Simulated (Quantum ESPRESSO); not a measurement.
# Carriers in TiO2, part 4 of 7

Aim: where do the bands of TiO2 have their extrema, how heavy are electrons and holes, and what Seebeck coefficient follows?

Quantum ESPRESSO 7.5; DFT PBEsol, scalar-relativistic, plane waves, GBRV ultrasoft pseudopotentials.

So far, gap on the ground-state mesh (eV): step 2 (a first look on a coarse mesh) 1.40; step 3 (relaxing the structure) 1.45. The relaxed cell has a = 4.846 Å (conventional setting).

### 5. Band mesh and path

A mesh of 10×10×10 points at fixed density shows where the extrema lie and feeds the interpolation.

Contents of nscf.in:

```
 &control
  verbosity = 'high'
    calculation='nscf',
    prefix='x',
    outdir='./tmp',
    pseudo_dir='./pseudo',
 /
 &system
  nbnd = 66
    ibrav=0,
    nat=12,
    ntyp=2,
    ecutwfc=45.0,
    ecutrho=270.0,
    occupations='fixed',
 /
 &electrons
  diago_full_acc = .true.
  diago_thr_init = 1.0d-9
    conv_thr=1.0d-12,
    mixing_beta=0.7,
    electron_maxstep=100,
 /
ATOMIC_SPECIES
 Ti     47.8670  Ti.upf
 O      15.9990  O.upf
CELL_PARAMETERS angstrom
     4.845783554    0.000000000    0.000000000
     0.000000000    4.845783554    0.000000000
     0.000000000    0.000000000    4.845783554
ATOMIC_POSITIONS crystal
 Ti     0.500000000   0.500000000   0.000000000
 Ti     0.500000000   0.000000000   0.500000000
 Ti     0.000000000   0.500000000   0.500000000
 Ti     0.000000000   0.000000000   0.000000000
 O      0.159181782   0.840818218   0.340818218
 O      0.840818218   0.340818218   0.159181782
 O      0.340818218   0.159181782   0.840818218
 O      0.659181782   0.659181782   0.659181782
 O      0.840818218   0.159181782   0.659181782
 O      0.159181782   0.659181782   0.840818218
 O      0.659181782   0.840818218   0.159181782
 O      0.340818218   0.340818218   0.340818218
K_POINTS automatic
 10 10 10 0 0 0
```

Launch:

```console
$ OMP_NUM_THREADS=1 mpirun -n 4 pw.x -nk 4 -in nscf.in > nscf.out
```

What it wrote:

```text
[banner, memory and clock lines left out]
Program PWSCF v.7.5

     Atomic positions and unit cell read from directory:
     ./tmp/x.save/

     Message from routine setup:
     using ibrav=0 with symmetry is DISCOURAGED, use correct ibrav instead

     G-vector sticks info

     bravais-lattice index     =            0
     lattice parameter (alat)  =       9.1572  a.u.
     unit-cell volume          =     767.8717 (a.u.)^3
     number of atoms/cell      =           12
     number of atomic types    =            2
     number of electrons       =        96.00
     number of Kohn-Sham states=           66
     kinetic-energy cutoff     =      45.0000  Ry
     charge density cutoff     =     270.0000  Ry
     Exchange-correlation= SLA  PW   PSX  PSC
                           (   1   4  10   8   0   0   0)

     celldm(1)=   9.157204  celldm(2)=   0.000000  celldm(3)=   0.000000
     celldm(4)=   0.000000  celldm(5)=   0.000000  celldm(6)=   0.000000

     crystal axes: (cart. coord. in units of alat)
               a(1) = (   1.000000   0.000000   0.000000 )
               a(2) = (   0.000000   1.000000   0.000000 )
               a(3) = (   0.000000   0.000000   1.000000 )

     reciprocal axes: (cart. coord. in units 2 pi/alat)
               b(1) = (  1.000000  0.000000  0.000000 )
               b(2) = (  0.000000  1.000000  0.000000 )
               b(3) = (  0.000000  0.000000  1.000000 )

     PseudoPot. # 1 for Ti read from file:
     ./pseudo/Ti.upf
     Pseudo is Ultrasoft + core correction, Zval = 12.0
     Using radial grid of  851 points,  6 beta functions with:
                l(1) =   0
                l(2) =   0
                l(3) =   1
                l(4) =   1
                l(5) =   2
                l(6) =   2
     Q(r) pseudized with  6 coefficients,  rinner =    1.000   1.000   1.000
                                                       1.000   1.000

     PseudoPot. # 2 for O  read from file:
     ./pseudo/O.upf
     Pseudo is Ultrasoft + core correction, Zval =  6.0
     Using radial grid of  737 points,  5 beta functions with:
                l(1) =   0
                l(2) =   0
                l(3) =   1
                l(4) =   1
                l(5) =   2
     Q(r) pseudized with  8 coefficients,  rinner =    0.900   0.900   0.900
                                                       0.900   0.900

     atomic species   valence    mass     pseudopotential
     Ti               12.00    47.86700     Ti( 1.00)
     O                 6.00    15.99900     O ( 1.00)

     24 Sym. Ops., with inversion, found (18 have fractional translation)

   Cartesian axes

     site n.     atom                  positions (alat units)
         1        Ti     tau(   1) = (   0.5000000   0.5000000   0.0000000  )
         2        Ti     tau(   2) = (   0.5000000   0.0000000   0.5000000  )
         3        Ti     tau(   3) = (   0.0000000   0.5000000   0.5000000  )
         4        Ti     tau(   4) = (   0.0000000   0.0000000   0.0000000  )
         5        O      tau(   5) = (   0.1591818   0.8408182   0.3408182  )
         6        O      tau(   6) = (   0.8408182   0.3408182   0.1591818  )
         7        O      tau(   7) = (   0.3408182   0.1591818   0.8408182  )
         8        O      tau(   8) = (   0.6591818   0.6591818   0.6591818  )
         9        O      tau(   9) = (   0.8408182   0.1591818   0.6591818  )
        10        O      tau(  10) = (   0.1591818   0.6591818   0.8408182  )
        11        O      tau(  11) = (   0.6591818   0.8408182   0.1591818  )
        12        O      tau(  12) = (   0.3408182   0.3408182   0.3408182  )

   Crystallographic axes

     site n.     atom                  positions (cryst. coord.)
         1        Ti     tau(   1) = (  0.5000000  0.5000000  0.0000000  )
         2        Ti     tau(   2) = (  0.5000000  0.0000000  0.5000000  )
         3        Ti     tau(   3) = (  0.0000000  0.5000000  0.5000000  )
         4        Ti     tau(   4) = (  0.0000000  0.0000000  0.0000000  )
         5        O      tau(   5) = (  0.1591818  0.8408182  0.3408182  )
         6        O      tau(   6) = (  0.8408182  0.3408182  0.1591818  )
         7        O      tau(   7) = (  0.3408182  0.1591818  0.8408182  )
         8        O      tau(   8) = (  0.6591818  0.6591818  0.6591818  )
         9        O      tau(   9) = (  0.8408182  0.1591818  0.6591818  )
        10        O      tau(  10) = (  0.1591818  0.6591818  0.8408182  )
        11        O      tau(  11) = (  0.6591818  0.8408182  0.1591818  )
        12        O      tau(  12) = (  0.3408182  0.3408182  0.3408182  )

     number of k points=    76
                       cart. coord. in units 2pi/alat
        k(    1) = (   0.0000000   0.0000000   0.0000000), wk =   0.0020000
        k(    2) = (   0.0000000   0.0000000   0.1000000), wk =   0.0120000
        k(    3) = (   0.0000000   0.0000000   0.2000000), wk =   0.0120000
        k(    4) = (   0.0000000   0.0000000   0.3000000), wk =   0.0120000
        k(    5) = (   0.0000000   0.0000000   0.4000000), wk =   0.0120000
        k(    6) = (   0.0000000   0.0000000  -0.5000000), wk =   0.0060000
        [...]

                       cryst. coord.
        k(    1) = (   0.0000000   0.0000000   0.0000000), wk =   0.0020000
        k(    2) = (   0.0000000   0.0000000   0.1000000), wk =   0.0120000
        k(    3) = (   0.0000000   0.0000000   0.2000000), wk =   0.0120000
        k(    4) = (   0.0000000   0.0000000   0.3000000), wk =   0.0120000
        k(    5) = (   0.0000000   0.0000000   0.4000000), wk =   0.0120000
        k(    6) = (   0.0000000   0.0000000  -0.5000000), wk =   0.0060000
        [...]

     Dense  grid:    57555 G-vectors     FFT dimensions: (  48,  48,  48)

     Smooth grid:    31439 G-vectors     FFT dimensions: (  40,  40,  40)

     Dynamical RAM for                 wfc:       3.94 MB

     Dynamical RAM for     wfc (w. buffer):       3.94 MB

     Dynamical RAM for           str. fact:       1.76 MB

     Dynamical RAM for           local pot:       0.00 MB

     Dynamical RAM for          nlocal pot:      10.51 MB

     Dynamical RAM for                qrad:       2.64 MB

     Dynamical RAM for          rho,v,vnew:       5.17 MB

     Dynamical RAM for           G-vectors:       3.53 MB

     Dynamical RAM for          h,s,v(r/c):       0.80 MB

     Dynamical RAM for          <psi|beta>:       0.18 MB

     Dynamical RAM for                 psi:       7.88 MB

     Dynamical RAM for                hpsi:       7.88 MB

     Dynamical RAM for                spsi:       7.88 MB

     Dynamical RAM for      wfcinit/wfcrot:       7.98 MB

     Dynamical RAM for           addusdens:      43.25 MB

     Check: negative core charge=   -0.000006

     The potential is recalculated from file :
     ./tmp/x.save/charge-density

     negative rho (up, down):  5.766E-03 0.000E+00
     Starting wfcs are   72 randomized atomic wfcs

     Band Structure Calculation
     Davidson diagonalization with overlap

     Computing kpt #:     1  of    19 on this pool

     Computing kpt #:     2  of    19 on this pool

     Computing kpt #:     3  of    19 on this pool

     Computing kpt #:     4  of    19 on this pool

     Computing kpt #:     5  of    19 on this pool

     Computing kpt #:     6  of    19 on this pool

     Computing kpt #:     7  of    19 on this pool

     Computing kpt #:     8  of    19 on this pool

     Computing kpt #:     9  of    19 on this pool

     Computing kpt #:    10  of    19 on this pool

     Computing kpt #:    11  of    19 on this pool

     Computing kpt #:    12  of    19 on this pool

     Computing kpt #:    13  of    19 on this pool

     Computing kpt #:    14  of    19 on this pool

     Computing kpt #:    15  of    19 on this pool

     Computing kpt #:    16  of    19 on this pool

     Computing kpt #:    17  of    19 on this pool

     Computing kpt #:    18  of    19 on this pool

     Computing kpt #:    19  of    19 on this pool

     ethr =  1.00E-09,  avg # of iterations = 27.7

     End of band structure calculation

          k = 0.0000 0.0000 0.0000 (  3887 PWs)   bands (ev):

   -46.0684 -46.0405 -46.0405 -46.0405 -22.5500 -22.5500 -22.5500 -22.4959
   -22.4014 -22.4014 -22.4014 -22.3404 -22.3404 -22.2938 -22.2938 -22.2938
    -7.7498  -6.2018  -6.2018  -6.2018  -5.6291  -5.6291  -5.6291  -4.7183
     4.9192   4.9192   4.9192   5.7848   5.7848   5.7848   7.0435   7.0435
     7.0435   7.1081   7.1081   7.6647   7.6647   8.6426   8.6426   8.6426
     8.8893   9.9254   9.9254   9.9254  10.2886  10.8677  10.8677  10.8677
    12.6437  12.6437  12.6437  12.9220  12.9220  13.1523  13.1523  13.1523
    13.2906  14.4324  14.4324  14.4324  15.2942  15.2942  15.2942  17.3863
    17.3863  17.5631

          k = 0.0000 0.0000 0.1000 (  3895 PWs)   bands (ev):

   -46.0678 -46.0412 -46.0405 -46.0405 -22.5465 -22.5462 -22.5447 -22.4950
   -22.4046 -22.4020 -22.4001 -22.3440 -22.3396 -22.2994 -22.2965 -22.2953
    -7.7104  -6.2159  -6.1899  -6.1771  -5.6613  -5.6364  -5.6349  -4.7574
     4.9521   4.9662   5.0114   5.8122   5.8136   5.8389   6.8223   6.9213
     7.0199   7.1036   7.3365   7.5366   7.6265   8.6959   8.7112   8.7272
     8.9548   9.7642   9.8457   9.8643  10.2519  10.7422  10.8233  10.8250
    12.7038  12.7101  12.7166  12.9421  13.0166  13.1532  13.1705  13.1956
    13.3027  14.4041  14.4048  14.4239  15.3114  15.3360  15.3412  17.3086
    17.3638  17.5083

          k = 0.0000 0.0000 0.2000 (  3911 PWs)   bands (ev):

[...]
17.3039  17.3520

          k = 0.0000 0.0000 0.3000 (  3908 PWs)   bands (ev):

[...]
17.1212  17.1962

     [... levels at further points cut ...]
          k =-0.3000-0.5000 0.4000 (  3912 PWs)   bands (ev):

   -46.0487 -46.0487 -46.0461 -46.0461 -22.5474 -22.5474 -22.5360 -22.5360
   -22.3860 -22.3860 -22.3726 -22.3726 -22.3193 -22.3193 -22.3063 -22.3063
    -6.4609  -6.4609  -6.2506  -6.2506  -5.7737  -5.7737  -5.6678  -5.6678
     5.6124   5.6124   5.7454   5.7454   6.2542   6.2542   6.4368   6.4368
     7.4662   7.4662   7.8821   7.8821   8.2654   8.2654   8.5132   8.5132
     8.9630   8.9630   9.2708   9.2708   9.7108   9.7108   9.8833   9.8833
    12.5296  12.5296  12.7500  12.7500  13.0751  13.0751  13.1319  13.1319
    14.4098  14.4098  14.5105  14.5105  15.7627  15.7627  15.9403  15.9403
    17.1952  17.1952

     highest occupied, lowest unoccupied level (ev):    10.8677   12.3160

     XML data file, pseudopotentials, collected wavefunctions
```

Run time: 64 s. Hardware: 4 MPI ranks of Arm Neoverse V1, shared host; peak memory 0.09 GiB; 4.2 min of CPU time.

Numbers from this step:

```yaml
gap_on_the_band_mesh: 1.448 eV
```

(Part 4 of 7 ends here.)

[Launcher and loader lines and one remark on files are left out of these logs.]

[Logs are printed without paths, hosts, clocks, repeated set-up lines and the standing remarks that a program may print on its own settings, such as how far it seeks lower states.]

[Hosts, paths, dates, database ids (printed as entryN), source tags and the programs' standing remarks are cut or masked in the printed files.]
